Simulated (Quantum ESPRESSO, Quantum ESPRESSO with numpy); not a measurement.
# MgTe: band edges, effective masses and transport, part 5 of 5

How do electrons and holes move in MgTe? Find the band edges, their curvature and the transport coefficients against doping.

Quantum ESPRESSO 7.5; DFT PBEsol, scalar-relativistic, plane waves, PseudoDojo norm-conserving pseudopotentials.

So far, gap (eV): step 7 (effective masses) 2.42.

## Step 8: Boltzmann transport at constant relaxation time

Boltzmann transport with one relaxation time: doping only moves the chemical potential, and τ drops out of the Seebeck and Hall coefficients.

This step: DFT PBEsol, scalar-relativistic, plane waves, PseudoDojo norm-conserving pseudopotentials (Quantum ESPRESSO with numpy post-processing).

Numbers from this step:

- hole density-of-states mass at 300 K: 1.03 m_e, all valleys
- electron density-of-states mass at 300 K: 0.167 m_e, all valleys; rough where light
- gap used: 2.424 eV

Rigid bands, constant relaxation time; rows that the mesh does not resolve are left out; y agrees with x. Transport, by row, the first 40 of 47 rows:

```csv
T (K),"doping (cm^-3, + holes)",mu - E_VBM (eV),S x (uV/K),S z (uV/K),sigma/tau x (1/(Ω m s)),sigma/tau z (1/(Ω m s)),kappa_e/tau x (W/(m K s)),kappa_e/tau z (W/(m K s)),S² sigma/tau x (W/(m K² s)),S² sigma/tau z (W/(m K² s)),"R_H, B along z (cm³/C)",Lorenz number (1e-8 V²/K²),conductivity mass (m_e),minority/majority carriers,mean S with tau ~ 1/DOS (uV/K)
300,-1.00e21,3.038,-62.2,-33.2,7.85e19,6.97e19,5.60e14,4.73e14,3.04e11,7.67e10,-0.00527,2.34,0.373,2.40e-53,-16.1
300,-3.00e20,2.929,-73.7,-74.1,2.70e19,3.05e19,2.34e14,2.25e14,1.47e11,1.68e11,-0.0209,2.73,0.3,5.50e-51,53
300,-1.00e20,2.804,-38,-35.3,1.12e19,1.17e19,9.25e13,9.92e13,1.62e10,1.46e10,-0.0627,2.77,0.247,2.10e-48,14.8
300,-3.00e19,2.614,-55.8,-52.5,3.97e18,4.54e18,2.76e13,3.13e13,1.24e10,1.25e10,-0.209,2.31,0.203,1.10e-44,-29.6
300,-1.00e19,2.515,-102.5,-100.3,1.44e18,1.71e18,9.20e12,1.07e13,1.51e10,1.72e10,-0.623,2.12,0.185,1.50e-42,-68
300,-1.00e18,2.415,-265.8,-264.3,1.51e17,1.81e17,8.65e11,1.02e12,1.06e10,1.27e10,-6.27,1.9,0.175,7.10e-40,-215.5
300,-1.00e17,2.351,-459.6,-458,1.52e16,1.83e16,8.52e10,1.01e11,3.20e9,3.84e9,-62.8,1.86,0.174,8.50e-38,-406.6
300,1.00e17,0.1438,719.6,672.9,1.33e15,9.91e15,9.40e9,4.56e10,6.89e8,4.49e9,65.4,1.71,0.673,8.60e-38,626.2
300,1.00e18,0.084,521.5,474.8,1.33e16,9.88e16,9.42e10,4.56e11,3.62e9,2.23e10,6.54,1.71,0.674,8.50e-40,428.2
300,3.00e18,0.055,427.6,380.9,4.00e16,2.94e17,2.84e11,1.37e12,7.31e9,4.27e10,2.18,1.72,0.678,9.30e-41,334.4
300,1.00e19,0.0217,326.4,279.6,1.34e17,9.59e17,9.62e11,4.55e12,1.42e10,7.50e10,0.655,1.76,0.69,7.70e-42,233.6
300,3.00e19,-0.0125,239,191.7,4.03e17,2.70e18,3.01e12,1.35e13,2.30e10,9.93e10,0.22,1.86,0.723,6.80e-43,146.5
300,1.00e20,-0.0618,160.8,109.4,1.36e18,7.49e18,1.11e13,4.31e13,3.50e10,8.96e10,0.0687,2.13,0.829,3.00e-44,64
300,3.00e20,-0.1268,123.5,63.3,4.24e18,1.56e19,3.56e13,1.08e14,6.46e10,6.27e10,0.0279,2.47,1.05,8.20e-46,9.6
300,1.00e21,-0.2207,86.2,49.7,1.60e19,3.10e19,1.14e14,2.31e14,1.19e11,7.64e10,0.0113,2.43,1.34,6.50e-48,22.2
600,-1.00e21,3.022,-108.6,-74.4,7.79e19,6.44e19,1.10e15,8.58e14,9.18e11,3.56e11,-0.00525,2.31,0.384,4.00e-27,8
600,-3.00e20,2.892,-132.2,-112.5,2.66e19,2.69e19,5.19e14,4.31e14,4.65e11,3.40e11,-0.0202,3.06,0.317,1.70e-25,57.5
600,-1.00e20,2.764,-104.4,-95.5,1.08e19,1.14e19,2.35e14,2.29e14,1.17e11,1.04e11,-0.0633,3.54,0.257,5.90e-24,4.6
600,-3.00e19,2.597,-114.8,-108,3.82e18,4.31e18,5.98e13,6.38e13,5.04e10,5.02e10,-0.21,2.56,0.212,4.90e-22,-59.6
600,-1.00e19,2.489,-178.2,-172.7,1.36e18,1.58e18,1.81e13,1.99e13,4.33e10,4.73e10,-0.628,2.17,0.196,1.20e-20,-124.9
600,-3.00e18,2.405,-269.5,-264.6,4.21e17,4.94e17,5.23e12,5.79e12,3.05e10,3.46e10,-2.09,2.03,0.19,2.00e-19,-213.5
600,-1.00e18,2.342,-360.3,-355.7,1.41e17,1.67e17,1.72e12,1.91e12,1.84e10,2.11e10,-6.28,1.98,0.188,2.10e-18,-303.1
600,-1.00e17,2.22,-557,-552.4,1.42e16,1.68e16,1.71e11,1.90e11,4.40e9,5.11e9,-62.8,1.96,0.187,2.20e-16,-499
600,1.00e17,0.3554,873.3,783.8,1.44e15,6.19e15,2.49e10,6.59e10,1.10e9,3.80e9,86.2,2.13,0.932,2.20e-16,721.6
600,1.00e18,0.2362,675,585.5,1.44e16,6.18e16,2.49e11,6.59e11,6.57e9,2.12e10,8.62,2.13,0.932,2.20e-18,523.3
600,3.00e18,0.1792,580.7,491.2,4.33e16,1.85e17,7.47e11,1.98e12,1.46e10,4.46e10,2.88,2.13,0.934,2.40e-19,428.9
600,1.00e19,0.1159,478.1,388.7,1.44e17,6.09e17,2.49e12,6.57e12,3.30e10,9.21e10,0.867,2.14,0.941,2.10e-20,326.1
600,3.00e19,0.0563,386.8,297.6,4.35e17,1.77e18,7.45e12,1.95e13,6.51e10,1.57e11,0.292,2.17,0.961,2.30e-21,234.2
600,1.00e20,-0.0148,293.4,205.7,1.47e18,5.34e18,2.46e13,6.30e13,1.27e11,2.26e11,0.0908,2.26,1.02,1.70e-22,139.6
600,3.00e20,-0.092,220,139.9,4.56e18,1.29e19,7.10e13,1.71e14,2.21e11,2.53e11,0.0327,2.37,1.15,1.30e-23,69.5
600,1.00e21,-0.2013,147.9,98.2,1.64e19,3.01e19,2.24e14,4.39e14,3.58e11,2.90e11,0.0107,2.35,1.34,4.60e-25,41.6
900,-1.00e21,2.995,-143.5,-110,7.64e19,5.96e19,1.56e15,1.21e15,1.57e12,7.21e11,-0.00525,2.27,0.398,3.90e-18,26.6
900,-3.00e20,2.842,-180.6,-147.9,2.58e19,2.40e19,7.58e14,6.04e14,8.41e11,5.25e11,-0.0198,3.11,0.335,9.50e-17,31.4
900,-1.00e20,2.704,-180.9,-155,1.01e19,1.02e19,3.69e14,3.15e14,3.29e11,2.46e11,-0.0632,3.85,0.278,1.70e-15,-22.2
900,-3.00e19,2.552,-202.4,-183.4,3.49e18,3.80e18,1.18e14,1.07e14,1.43e11,1.28e11,-0.213,3.52,0.235,4.00e-14,-93.3
900,-1.00e19,2.436,-265.2,-249.5,1.24e18,1.39e18,3.75e13,3.49e13,8.73e10,8.65e10,-0.64,3.15,0.218,5.30e-13,-170.7
900,-3.00e18,2.329,-357,-342.6,3.82e17,4.32e17,1.09e13,1.03e13,4.86e10,5.07e10,-2.13,2.99,0.212,7.00e-12,-266.6
900,-1.00e18,2.24,-448.2,-434.2,1.28e17,1.46e17,3.61e12,3.42e12,2.57e10,2.74e10,-6.39,2.94,0.21,6.70e-11,-358.8
900,-1.00e17,2.059,-645,-631.2,1.29e16,1.46e16,3.60e11,3.41e11,5.35e9,5.83e9,-63.9,2.92,0.21,6.80e-9,-556
900,1.00e17,0.6012,959.7,870.7,1.55e15,4.32e15,3.51e10,8.15e10,1.43e9,3.27e9,95.3,2.27,1.14,6.80e-9,792.8
```

Mean of the diagonal. The Seebeck coefficient by p-type doping:

```csv
p-type doping (cm^-3),300 K (μV/K),600 K (μV/K),900 K (μV/K)
1.0e17,704,843,930
1.0e18,506,645,732
3.0e18,412,551,637
1.0e19,311,448,534
3.0e19,223,357,441
1.0e20,144,264,342
3.0e20,103,193,258
1.0e21,74,131,179
```

The density of states has structure finer than the step of the table below, so its rows give means over 0.2 eV, whole bins alone (the curve runs from -1.5 to 3.92 eV). Peaks (eV: height): -0.72: 8.77, 3.78: 4.95.

Table of density of states by energy, zero at the valence-band maximum; means over each step:

```csv
energy (eV),density of states (states/eV/cell)
-1.4,4.17
-1.2,4.83
-1.0,5.25
-0.8,6.90
-0.6,5.16
-0.4,2.65
-0.2,1.17
0.0,0.108
0.2,0
0.4,0
0.6,0
0.8,0
1.0,0
1.2,0
1.4,0
1.6,0
1.8,0
2.0,0
2.2,0
2.4,0.00425
2.6,0.0308
2.8,0.0784
3.0,0.930
3.2,1.87
3.4,2.71
3.6,3.86
3.8,4.41
```

Settings: bands on 18×18×8 points, 1204 star functions (5 a point), sums on 99×99×55; no shift of the gap.

The thermal density-of-states mass of electrons, 0.17 mₑ, agrees with 0.17 mₑ from the curvature and the valley count.

## Step 9: What came out

```
gap                                                      : 2.424 eV, direct
valence-band maximum                                     : Γ
conduction-band minimum                                  : Γ
electron masses (mₑ)                                     : 0.153, 0.175, 0.175
hole masses (mₑ)                                         : 0.146, 2.14, 2.14
Seebeck coefficient at 300 K, n-type 1e19 cm⁻³ (x, y, z) : -102, -102, -100 µV/K
Seebeck coefficient at 300 K, p-type 1e19 cm⁻³ (x, y, z) : 326, 326, 280 µV/K
```

MgTe has a direct gap of 2.42 eV at this level, from Γ to Γ, with conductivity masses of 0.17 mₑ (from the curvature) for electrons and 0.39 mₑ for holes. The conduction valley is nearly isotropic. At 1e20 cm⁻³ and 300 K the power factor over τ is larger for holes, by a factor of 3.4; equal relaxation times are assumed, which favours heavy bands. Between 1e17 and 1e18 cm⁻³ the Seebeck coefficient of holes falls by 198 µV/K, the (k/e) ln 10 = 198 µV/K a decade of a non-degenerate gas. Semilocal functionals usually give gaps that are too small, and light masses that are too light along with them. Spin–orbit coupling is left out, which can shift and split bands of the heavier elements.

Measured cost of this study's runs, whether or not they are used above (Quantum ESPRESSO's pw.x, PBEsol, MgTe, 4 atoms, cutoff 84 Ry), all on 4 MPI ranks of Arm Neoverse V2, shared host:

| run | k-mesh | dense mesh | runs | wall time |
| --- | --- | --- | --- | --- |
| SCF | 6×6×4 | – | 1 | 27 s |
| SCF | 9×9×4 | – | 1 | 60 s |
| states at fixed density | 18×18×8 | 18×18×8 | 1 | 2.6 min |
| bands at fixed density | – | – | 3 | 16 s to 3 min each |

Each time is that of one step. Some steps read the files of earlier runs, which need not all be listed here.

[Launcher and loader lines and one remark on files are left out of these logs.]

[Logs are printed without paths, hosts, clocks, repeated set-up lines and the standing remarks that a program may print on its own settings, such as how far it seeks lower states.]

[Hosts, paths, dates, database ids (printed as entryN), source tags and the programs' standing remarks are cut or masked in the printed files.]
